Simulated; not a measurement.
# Phonon-limited resistivity of TlBi2 (P6/mmm)

How good a conductor is TlBi2 (P6/mmm) when only phonons scatter, and how much computing does the answer need? The first relaxation steps of the session are not shown, so no cell shown is the starting entry, unless a step says so.

Program: an electronic-structure code. Level of theory: DFT PBEsol, scalar-relativistic, plane waves, PAW; PAW set soft_1. Results are calculated unless marked as measured.

The experiments to compare with:

“Superconductivity in TlBi2 with a large Kadowaki-Woods ratio” (2022, arxiv:2204.04863) reports for TlBi2, by relaxation calorimetry (polycrystal, superconductivity suppressed by 2 T field): Sommerfeld coefficient γ (normal-state electronic specific heat coefficient, at 2 T, fit below …) 8.63 mJ/(mol K²).

## Step 1: The cell after earlier relaxation steps

It takes space group P6/mmm (No. 191, hexagonal). The conventional cell has a = 5.623 Å, b = 5.623 Å, c = 3.348 Å, α = 90.00°, β = 90.00°, γ = 120.00°. Tl has 2 Tl at 3.35 Å and 12 Bi at 3.65 Å nearest. Bi has 5 Bi at 3.25 to 3.35 Å and 6 Tl at 3.65 Å nearest. Farther neighbours are not listed.

## Step 2: Relaxing tightly for phonons

Residual forces and stress shift phonon frequencies, so the cell is relaxed again, with tight thresholds and the mesh and smearing of this input. Earlier relaxation steps are not shown.

input.yaml reads:

```yaml
crystal:
  lattice:
    - [5.6228967161, 0.0, 0.0]
    - [-2.811448358, 4.869571399, 0.0]
    - [0.0, 0.0, 3.3478502769]
  atoms:
    - { symbol: Tl, position: [0.0, 0.0, 0.0] }
    - { symbol: Bi, position: [0.6666666667, 0.3333333333, 0.5] }
    - { symbol: Bi, position: [0.3333333333, 0.6666666667, 0.5] }
kpoints:
  mp_grid: { grid: [6, 6, 8] }
hamiltonian:
  xc: pbesol
  pseudopotentials: { kind: paw, paw: { folder: soft_1 }, xc_functional: pbe }
scf:
  occupations: { method: methfessel_paxton, width: 0.2 }
output:
  forces: true
  stress: true
  eigenvalues: true
relax:
  adjacent_minimum: "off"
  f_tol: 0.001
  max_steps: 60
  cell: { stress_tol: 0.01 }
```

Run with:

```console
> dft run input.yaml --threads 4 --pin off --max-ram 12288MiB --backend cpu --events-out ev --progress --plain --runs-dir out
```

Numbers of over 12 decimals in the logs are rounded to 6 here.

The program printed:

```text
[the first part of the log is left out]
  E_paw        = -31055.575157  (= ΣΔE_a)
  E_vpaw       = -830.220607  (= ΣTr[D̂ρ^β])
  E_aug_tail   = 0.000361  (compensation charges beyond the density's cutoff)
  E_ewald      = -4098.756584
  E_core_change = 0.217921  (= ΣΔE_core)
  E_smearing   = -0.002020  (= −TS)
  E_closure    = -0.000000  (closes the sum)
  Σ components = -35786.688113   (vs F -35786.688113, Δ=0.00e0)
--- Forces (eV/Å), atoms counted from 1 ---
  atom   1  Tl    -0.00000000     0.00000000     0.00000000
  atom   2  Bi    -0.00000000    -0.00000000     0.00000000
  atom   3  Bi     0.00000000     0.00000000    -0.00000000
  max |Σ_I F_I| component: 3.70e-17 eV/Å
--- Stress (GPa, compression-positive) ---
        0.000159       0.000000       0.000000
        0.000000       0.000159       0.000000
        0.000000       0.000000      -0.000032
  P = ⅓ Tr σ = 0.0001 GPa (0.001 kbar)
--- Band table (eV; the first three rows and the last of 35) ---
  k-point 0: bands = ["-11.8586", "-11.7623", "-11.7623", "-11.7450", "-11.6776", "-11.6776", "-11.6679", "-11.6679", "-11.6192", "-11.6192", "-1.9645", "-0.6130", "-0.3056", "-0.3056", "-0.1329", "-0.1329", "1.2292", "5.0911", "7.8541", "7.8541", "9.1366", "9.1366", "13.4426", "16.8214", "17.7941", "17.9841"]
  k-point 1: bands = ["-11.8277", "-11.7612", "-11.7612", "-11.7113", "-11.6892", "-11.6892", "-11.6669", "-11.6669", "-11.6288", "-11.6288", "-1.7815", "-0.5183", "-0.2960", "-0.2960", "-0.1757", "-0.1757", "1.3978", "5.2086", "8.0237", "8.0237", "9.3963", "9.3963", "11.7323", "15.0439", "17.7909", "17.7909"]
  k-point 2: bands = ["-11.7585", "-11.7585", "-11.7530", "-11.7171", "-11.7171", "-11.6649", "-11.6649", "-11.6516", "-11.6516", "-11.6294", "-1.2643", "-0.2896", "-0.2761", "-0.2761", "-0.2730", "-0.2730", "1.8740", "5.4556", "8.4867", "8.4867", "9.4898", "10.1486", "10.1486", "12.3284", "15.0451", "16.6016"]
  k-point 34: bands = ["-11.8249", "-11.7661", "-11.7382", "-11.7382", "-11.7211", "-11.7211", "-11.6760", "-11.5860", "-11.5479", "-11.5479", "-0.5144", "-0.5144", "-0.2454", "-0.2454", "0.0068", "1.2231", "1.2231", "6.3644", "7.2973", "7.3212", "7.3212", "11.7484", "11.7484", "12.4481", "14.3840", "14.3840"]
--- Relaxed structure (3 steps of the walk, 3 accepted, 1 SCFs on fresh bases) ---
  F+E_penalty+E_count = -35786.68811251 eV   max|allowed force component| = 9.869e-17 eV/Å   (the final SCF, on the basis selected at the relaxed cell)
  cell:  # Å, volume = 91.7004 Å³
    - [5.626535, -2.8886286728927183e-11, 0]
    - [-2.813267, 4.872722, 0]
    - [0, 0, 3.344711]
  atoms:
    - { symbol: Tl, position: [0, 0, 0] }
    - { symbol: Bi, position: [0.666667, 0.333333, 0.5] }
    - { symbol: Bi, position: [0.333333, 0.666667, 0.5] }
```

It took 4.5 s on 4 threads of Arm Neoverse V1, shared host; peak memory 0.4 GiB.

Little changed from the start: no atom moved by 0.005 Å and no cell edge by 0.1 %.

Numbers from this step:

- pressure: 9.51e-5 GPa
- volume per atom: 30.57 Å³/atom
- metallic on mesh: yes
- gap on the k-mesh: 0 eV

The largest force is now zero by symmetry and the largest stress component 1.6e-4 GPa, small enough for phonons.

## Step 3: Resistivity: q 3×3×2, k 6×6×6, scattering 8×8×12

Phonons, couplings and the Boltzmann equation in one run.

input.yaml reads:

```yaml
crystal:
  lattice:
    - [5.6265347962, 0.0, 0.0]
    - [-2.8132673981, 4.8727220688, 0.0]
    - [0.0, 0.0, 3.3447111318]
  atoms:
    - { symbol: Tl, position: [0.0, 0.0, 0.0] }
    - { symbol: Bi, position: [0.6666666667, 0.3333333333, 0.5] }
    - { symbol: Bi, position: [0.3333333333, 0.6666666667, 0.5] }
kpoints:
  mp_grid: { grid: [6, 6, 6] }
hamiltonian:
  xc: pbesol
  pseudopotentials: { kind: paw, paw: { folder: soft_1 }, xc_functional: pbe }
scf:
  occupations: { method: methfessel_paxton, width: 0.2 }
output:
  eigenvalues: true
phonons:
  method: dfpt
  qmesh: [3, 3, 2]
  temperatures: { t_max: 1000, t_step: 50 }
  qpath:
    path:
      - [[0.0, 0.0, 0.0], [0.5, 0.0, 0.0], [0.33333333, 0.33333333, 0.0], [0.0, 0.0, 0.0], [0.0, 0.0, 0.5], [0.5, 0.0, 0.5], [0.33333333, 0.33333333, 0.5], [0.0, 0.0, 0.5]]
      - [[0.5, 0.0, 0.5], [0.5, 0.0, 0.0]]
      - [[0.33333333, 0.33333333, 0.5], [0.33333333, 0.33333333, 0.0]]
    npoints: 10
  electrical_resistivity:
    mesh: [8, 8, 12]
    temperatures: [20.0, 50.0, 77.0, 100.0, 150.0, 200.0, 300.0, 400.0, 600.0, 800.0]
```

The program printed:

```text
[...]
Crystal: 3 atoms, lattice volume = 91.700 Å³
Basis set: ecut = 420 eV, 1823 PW (Γ), exchange–correlation on 80×80×48 points (8 copies of the dense FFT grid, shifted against one another)
Bands: 26, of which v1, the nominal top of the filled ones, is band 22 counted from 1 (21 counted from 0)
Symmetry: 24 space group operations
k-points: 28 of 216
[...]
SCF iter   1: F=—  HF=-35786.976226 eV  |F-HF|=—  |Δ(HF+E_count)|=         —  Δρ=1.75e-2  dr2=9.01e-1  ethr=3.10e-3  ⟨swp⟩=5.9  Hψ=3126  notcnv=0
[...]
SCF iter   9: F=-35786.661116 eV  HF=-35786.661116 eV  |F-HF|=1.46e-11  |Δ(HF+E_count)|=  7.28e-12  S|Δr|=    0.00e0  Δρ=2.20e-8  dr2=4.04e-13  ethr=1.00e-12  ⟨swp⟩=6.1  Hψ=3238  notcnv=0
SCF 1 converged in 9 iterations: F = -35786.661116 eV  dr2 = 4.04e-13
[...]
phonons: the bands overlap, so this run is a metal and interpolates without the dipole-dipole term. If the crystal is really an insulator or semiconductor, its LO-TO splitting is missing
NSCF: frozen V_eff on 28 k-points
[...]
DFPT response loops at q = (0, 0, 0) (fractional): preconditioner auto → Kerker (q_TF=auto, 2.405 Å⁻¹) (partly filled bands, converged f_vac=0.000); β = 1.00, the filter's whole step (`scf.mixing.beta` (0.50) is not read by the response loops under this deck's `scf.mixing.preconditioner`; to damp them name `kerker` or `kerker_dos`, under which they read `scf.mixing.beta`, and type it under 1.00, their step now; both keys bind the ground state too); Broyden in place of MSR1
[...]
SCF iter   1: F=—  HF=-35786.976226 eV  |F-HF|=—  |Δ(HF+E_count)|=         —  Δρ=1.75e-2  dr2=9.01e-1  ethr=3.10e-3  ⟨swp⟩=5.9  Hψ=3126  notcnv=0
[...]
SCF iter   9: F=-35786.661116 eV  HF=-35786.661116 eV  |F-HF|=0.00e0  |Δ(HF+E_count)|=  7.28e-12  S|Δr|=    0.00e0  Δρ=2.23e-8  dr2=4.26e-13  ethr=1.00e-12  ⟨swp⟩=2.0  Hψ=1449  notcnv=0
SCF 2 converged in 9 iterations: F = -35786.661116 eV  dr2 = 4.26e-13
[...]
SCF converged after 9 iterations
Stability not checked: this state was not tested for a lower state beside it, because cold or Methfessel-Paxton smearing, or corrected tetrahedra, fill the levels in a way that the test cannot read (fill_not_monotonic; see scf.lower_state_search)
Free energy (F): -35786.661116 eV
[...]
Internal energy: -35786.656564 eV  (E = F + TS)
E sigma→0 (E₀):  -35786.659978 eV
Entropy (-TS):   -0.004552 eV (-1.517 meV/atom)
Fermi energy:    11.313876 eV
[...]
--- Band table (eV; the first three rows and the last of 28) ---
  k-point 0: bands = [... 18 lower, 7.8650, 7.8650, 9.1320, 9.1320, 13.4574, 16.8474, 17.8058, 17.9851]
  k-point 1: bands = [... 18 lower, 8.1614, 8.1614, 9.5904, 9.5904, 10.9329, 14.1515, 17.0598, 17.5347]
  k-point 2: bands = [... 18 lower, 8.7027, 8.8898, 8.8898, 10.8200, 10.8888, 10.8888, 13.1429, 15.3674]
  k-point 27: bands = [... 18 lower, 7.2888, 7.3428, 7.3428, 11.7559, 11.7559, 12.4273, 14.3835, 14.3835]
--- Phonons (Γ-DFPT): 4 representative perturbations + reference (Σ response iterations 16) ---
  ASR residual: 1.777e-5 → 0.000e0 eV/Å²; symmetrization residual: 1.534e-7 eV/Å²
  ASR residual per site (eV/Å²): 1.78e-5 3.22e-6 3.22e-6
  Γ frequencies (cm⁻¹): 0.00 0.00 0.00 24.76 34.69 58.10 58.10 96.11 96.11
--- Phonons (arbitrary-q DFPT): 6 irreducible q on the 3×3×2 mesh ---
  q = [0.0000, 0.0000, 0.0000] (star 1, of the zone-centre solve; hermiticity 7.72e-8, symmetrization 6.81e-12): -0.00 0.00 0.00 24.76 34.69 58.10 58.10 96.11 96.11
  q = [0.0000, 0.0000, -0.5000] (star 1, 4 solved perturbations in 160 linear systems a pass and spin channel, the states on 52 of 216 k-point pairs; hermiticity 6.23e-11, symmetrization 2.54e-11): 38.67 38.67 40.00 40.00 56.24 66.17 71.98 75.72 75.72
  q = [0.0000, 0.3333, 0.0000] (star 6, 6 solved perturbations on 84 of 216 k-point pairs; hermiticity 3.51e-7, symmetrization 7.62e-12): 19.58 20.79 30.01 35.96 41.16 45.31 49.86 70.15 70.63
[...]
sum rule: each row above includes the acoustic sum rule's correction from the zone centre's row sums; it moved no ω² by more than (0.15 cm⁻¹)²
  mesh force constants: q→R imaginary residual 0.00e0; ASR residual 1.777e-5 → 0.000e0 eV/Å²; symmetrization residual 2.665e-15 eV/Å²
  interpolated dispersion: 93 rows × 9 modes
  density of states and harmonic sums: on the 15×15×18 q-mesh, interpolated from the force constants of a 3×3×2 supercell (no non-analytic term)
  largest difference from the sums on the solved wave vectors: F 3.83e-2 eV, S 5.26e-5 and C_V 1.43e-5 eV/K
  zero-point energy: 0.027974 eV/cell   skipped modes (ω ≤ 0): 3   left out of the sums: 8.23e-5 of the cell's modes: C_V's classical limit lies that fraction below 3 k_B per atom; for a crystal, a wire or a layer, F and S can be off by more, and a phonons.interpolated_qmesh denser along its periods is the remedy for the sampling
--- Electrical resistivity: potentials and phonons of a 3×3×2 supercell ---
  scattering by harmonic phonons alone, with no dipole-dipole term; scattering by other electrons, impurities, surfaces and spin disorder is left out, and so is spin–orbit coupling
  the resistivity is that of a variational response, whose dependence on the energy is improved iteratively
  at the Fermi level of each mesh (of a tensor a third of its trace):
           mesh   spin    states/(eV spin)  plasma energy (eV)         λ      λ_tr    ħω_log (meV)
         8×8×12                     0.8211              7.9815    1.2095    1.2442           5.154
          4×4×6                    28.9451              7.9228    3.7909   36.8326           6.546
  resistivity on the deck's mesh, µΩ·cm:
     T (K)       trace/3  mesh converged            xx            yy            zz    lowest order   relaxation time
     20.00     6.0301e-1              no     6.6923e-1     6.6923e-1     4.7059e-1       7.2380e-1         6.4392e-1
     50.00      3.2123e0              no      3.4863e0      3.4863e0      2.6643e0        3.4049e0          3.2874e0
     77.00      5.5068e0              no      5.9799e0      5.9799e0      4.5607e0        5.7833e0          5.6100e0
    100.00      7.3954e0              no      8.0341e0      8.0341e0      6.1180e0        7.7604e0          7.5249e0
    150.00      1.1395e1              no      1.2385e1      1.2385e1      9.4148e0        1.1947e1          1.1584e1
    200.00      1.5291e1              no      1.6619e1      1.6619e1      1.2635e1        1.6027e1          1.5542e1
    300.00      2.2890e1              no      2.4868e1      2.4868e1      1.8932e1        2.4003e1          2.3265e1
    400.00      3.0332e1              no      3.2927e1      3.2927e1      2.5142e1        3.1831e1          3.0832e1
    600.00      4.4928e1              no      4.8647e1      4.8647e1      3.7490e1        4.7230e1          4.5676e1
    800.00      5.9348e1              no      6.4084e1      6.4084e1      4.9877e1        6.2504e1          6.0335e1
  mean free path at 20 K (of a tensor a third of its trace): 196 nm by what each carries, 165 by the Fermi surface alone
  Hall coefficient in a weak field at 20 K (a third of the trace): 2.137e-11 m³/C (how far it moves between the two finest meshes is not known); by each state's relaxation time: 5.911e-12 m³/C; by a constant relaxation time: -4.540e-11 m³/C
[...]
the resistivity times a path that all electrons share, by the Fermi surface of the deck's mesh alone (a third of the trace): 9.956e-16 Ω·m²
  not converged in the mesh (λ; λ_tr; the resistivity at 20 K by 68.72 %; the resistivity at 50 K by 78.97 %; the resistivity at 77 K by 67.70 %; the resistivity at 100 K by 58.00 %; the resistivity at 150 K by 50.43 %; the resistivity at 200 K by 46.02 %; the resistivity at 300 K by 41.47 %; the resistivity at 400 K by 39.51 %; the resistivity at 600 K by 38.92 %; the resistivity at 800 K by 39.42 %): between neighb [...]
  vibrations of 18 cells: unjudged by the run; compare a larger repeat
  the changes of the potential over all sites missed a rigid shift's by 0.00 % (the site terms' by 0.02 %)
  between the force constants' wavevectors the phonons are obtained by Fourier interpolation alone: along a vector of fewer than three repeats the shortest translation of the supercell is 6.689 Å, and under 8.121 Å the phonon self-energy is left out by default: enlarge phonons.supercell (under dfpt, phonons.qmesh)
```

Elapsed: 3.2 min, on 4 threads; peak memory 1 GiB.

Numbers from this step:

```
zero point energy                                                              : 0.02797 eV/cell
share of imaginary modes in the plain interpolation between solved wavevectors : 0
highest frequency, solved or plainly interpolated                              : 96.11 cm⁻¹
Debye temperature (second moment)                                              : 99 K
resistivity at 300 K                                                           : 22.89 μΩ cm, mean of the axes
coupling constant λ                                                            : 1.21
density of states at the Fermi level                                           : 0.8211 states/eV a spin and cell
log mean phonon energy ħω_log                                                  : 5.154 meV
transport coupling constant λ_tr                                               : 1.164, 1.164, 1.404 (xx, yy, zz)
Drude plasma energy                                                            : 7.347, 7.347, 9.118 eV (xx, yy, zz)
resistivity times mean free path                                               : 11.18, 11.18, 7.514 × 10⁻¹⁶ Ω m² (xx, yy, zz)
second-moment phonon energy ħω₂                                                : 6.145 meV, from the broadened α²F curve
```

Solved on the 3×3×2 mesh alone; all other wavevectors are interpolated. Phonon branches along the path, in cm⁻¹:

| point | branch 1 | branch 2 | branch 3 | branch 4 | branch 5 | branch 6 | branch 7 | branch 8 | branch 9 |
| --- | --- | --- | --- | --- | --- | --- | --- | --- | --- |
| Γ | 0 | 0 | 0 | 25 | 35 | 58 | 58 | 96 | 96 |
| halfway | 14 | 16 | 28 | 36 | 37 | 50 | 50 | 76 | 77 |
| M | 24 | 26 | 30 | 35 | 35 | 40 | 54 | 67 | 70 |
| halfway | 27 | 27 | 31 | 34 | 37 | 40 | 59 | 66 | 78 |
| K | 27 | 30 | 33 | 33 | 38 | 38 | 66 | 66 | 83 |
| halfway | 17 | 18 | 29 | 36 | 42 | 48 | 50 | 72 | 76 |
| Γ | 0 | 0 | 0 | 25 | 35 | 58 | 58 | 96 | 96 |
| halfway | 22 | 22 | 44 | 47 | 53 | 53 | 56 | 86 | 86 |
| A | 39 | 39 | 40 | 40 | 56 | 66 | 72 | 76 | 76 |
| halfway | 36 | 37 | 39 | 47 | 51 | 63 | 72 | 76 | 79 |
| L | 28 | 32 | 40 | 51 | 59 | 61 | 64 | 79 | 84 |
| halfway | 30 | 33 | 38 | 55 | 60 | 62 | 66 | 76 | 84 |
| H | 30 | 35 | 35 | 60 | 60 | 60 | 71 | 71 | 85 |
| halfway | 35 | 37 | 38 | 48 | 52 | 62 | 72 | 75 | 81 |
| A | 39 | 39 | 40 | 40 | 56 | 66 | 72 | 76 | 76 |
| jump to L | 28 | 32 | 40 | 51 | 59 | 61 | 64 | 79 | 84 |
| halfway | 26 | 30 | 41 | 43 | 50 | 50 | 59 | 73 | 75 |
| M | 24 | 26 | 30 | 35 | 35 | 40 | 54 | 67 | 70 |
| jump to H | 30 | 35 | 35 | 60 | 60 | 60 | 71 | 71 | 85 |
| halfway | 30 | 34 | 34 | 50 | 50 | 52 | 68 | 68 | 81 |
| K | 27 | 30 | 33 | 33 | 38 | 38 | 66 | 66 | 83 |

The phonon branches as a text plot (rows in cm⁻¹):

```
     94 |*              ***
     90 |              *   *
     86 | *           *     *         *****              *
     82 |  *     **          **     **     **    *        *******
     78 |       *  *           *   *****     **  ***
     74 |   *       **          ****    *********  ***
     70 |   ****    **         **  **    ****   *    ********
     66 |     ******          * ***  * **      **      **    ****
     62 |         **         * *   ************  ***     *
     58 |*      *      **** * * *     *****     *** ***  ***
     54 | ** ***    * *    *** * **  * *   ** **   *   **
     50 |   *        *     * **    ****     **   *  *       *
     46 |   *        *      ****   *         *    ** *       *
     42 |   ****    **      *    **           **  *******     **
     38 |   **  ****     ***    *********  *******   ***      * *
     34 |*** ************      *   *** ******           *********
     30 |  ***********    *   *      ******      ****************
     26 |***  ******  ****   *        *          ********
     22 | *  *      *     * *
     18 |   *        * *   *
     14 |  *
     10 | **          ** **
      6 |**           ** *
      2 |*              *
         Γ    M  K      Γ       A     L  H     A|L     M|H      K
```

The Eliashberg function α²F has structure finer than the step of the table below, so its rows give means over 0.5 meV, whole bins alone (the curve runs from 0.047 to 11.9 meV). Peaks (meV: height): α²F 3.68: 0.753, 6.38: 0.824, 7.59: 0.579, 8.43: 0.501, 9.36: 1.10; α²F tr 4.05: 0.692, 6.38: 1.17, 7.59: 0.848, 9.36: 1.16.

Table of Eliashberg function α²F by phonon energy; means over each step:

| phonon energy (meV) | α²F | α²F tr |
| --- | --- | --- |
| 0.5 | 0.00159 | 8.7e-4 |
| 1.0 | 0.00902 | 0.00541 |
| 1.5 | 0.0200 | 0.0138 |
| 2.0 | 0.0395 | 0.0294 |
| 2.5 | 0.0762 | 0.0592 |
| 3.0 | 0.188 | 0.163 |
| 3.5 | 0.520 | 0.460 |
| 4.0 | 0.633 | 0.626 |
| 4.5 | 0.403 | 0.398 |
| 5.0 | 0.401 | 0.412 |
| 5.5 | 0.341 | 0.322 |
| 6.0 | 0.410 | 0.476 |
| 6.5 | 0.598 | 0.811 |
| 7.0 | 0.385 | 0.467 |
| 7.5 | 0.377 | 0.523 |
| 8.0 | 0.234 | 0.260 |
| 8.5 | 0.433 | 0.488 |
| 9.0 | 0.471 | 0.534 |
| 9.5 | 0.792 | 0.807 |
| 10.0 | 0.334 | 0.316 |
| 10.5 | 0.132 | 0.110 |
| 11.0 | 0.0507 | 0.0247 |
| 11.5 | 0.0236 | 0.00691 |

Resistivity, by row:

| T (K) | ρ_xx (μΩ cm) | ρ_yy | ρ_zz | ρ by Ziman's lowest order, mean | ρ by relaxation times, mean | within 2 % of the coarser mesh |
| --- | --- | --- | --- | --- | --- | --- |
| 20 | 0.6692 | 0.6692 | 0.4706 | 0.7238 | 0.6439 | no |
| 50 | 3.486 | 3.486 | 2.664 | 3.405 | 3.287 | no |
| 77 | 5.98 | 5.98 | 4.561 | 5.783 | 5.61 | no |
| 100 | 8.034 | 8.034 | 6.118 | 7.76 | 7.525 | no |
| 150 | 12.38 | 12.38 | 9.415 | 11.95 | 11.58 | no |
| 200 | 16.62 | 16.62 | 12.64 | 16.03 | 15.54 | no |
| 300 | 24.87 | 24.87 | 18.93 | 24 | 23.27 | no |
| 400 | 32.93 | 32.93 | 25.14 | 31.83 | 30.83 | no |
| 600 | 48.65 | 48.65 | 37.49 | 47.23 | 45.68 | no |
| 800 | 64.08 | 64.08 | 49.88 | 62.5 | 60.33 | no |

Some points of the scattering mesh along the symmetry lines, up to three branches each (those of largest λ), at most 39 rows; the frequencies are those of the scattering step, which can differ from the solved and plainly interpolated ones; single rows converge slowly. Mode couplings:

| q1 | q2 | q3 | branch | ħω (meV) | λ_q | half width (meV) |
| --- | --- | --- | --- | --- | --- | --- |
| 0.25 | 0.25 | 0 | 2 | 3.37 | 0.452 | 0.0132 |
| 0.25 | 0.25 | 0 | 5 | 4.86 | 0.176 | 0.0107 |
| 0.25 | 0.25 | 0 | 8 | 8.24 | 0.174 | 0.0305 |
| 0 | 0 | 0.3333 | 1 | 3.47 | 0.255 | 0.00791 |
| 0 | 0 | 0.3333 | 2 | 3.47 | 0.255 | 0.00791 |
| 0 | 0 | 0.3333 | 5 | 6.23 | 0.213 | 0.0214 |
| 0.375 | 0 | 0.5 | 1 | 3.88 | 0.209 | 0.00811 |
| 0.375 | 0 | 0.5 | 2 | 4.09 | 0.205 | 0.00881 |
| 0.375 | 0 | 0.5 | 4 | 6.28 | 0.377 | 0.0383 |
| 0.5 | 0 | 0.5 | 1 | 3.44 | 0.279 | 0.00849 |
| 0.5 | 0 | 0.5 | 2 | 3.94 | 0.19 | 0.00763 |
| 0.5 | 0 | 0.5 | 4 | 6.32 | 0.379 | 0.0391 |
| 0.5 | 0 | 0 | 4 | 4.33 | 0.336 | 0.0162 |
| 0.5 | 0 | 0 | 7 | 6.71 | 0.149 | 0.0173 |
| 0.5 | 0 | 0 | 8 | 8.35 | 0.204 | 0.0366 |

(Part 1 of 4 ends here.)

[Logs are printed without paths, hosts, clocks, repeated set-up lines and the standing remarks that a program may print on its own settings, such as how far it seeks lower states.]

[Hosts, paths, dates, database ids (printed as entryN), source tags and the programs' standing remarks are cut or masked in the printed files.]
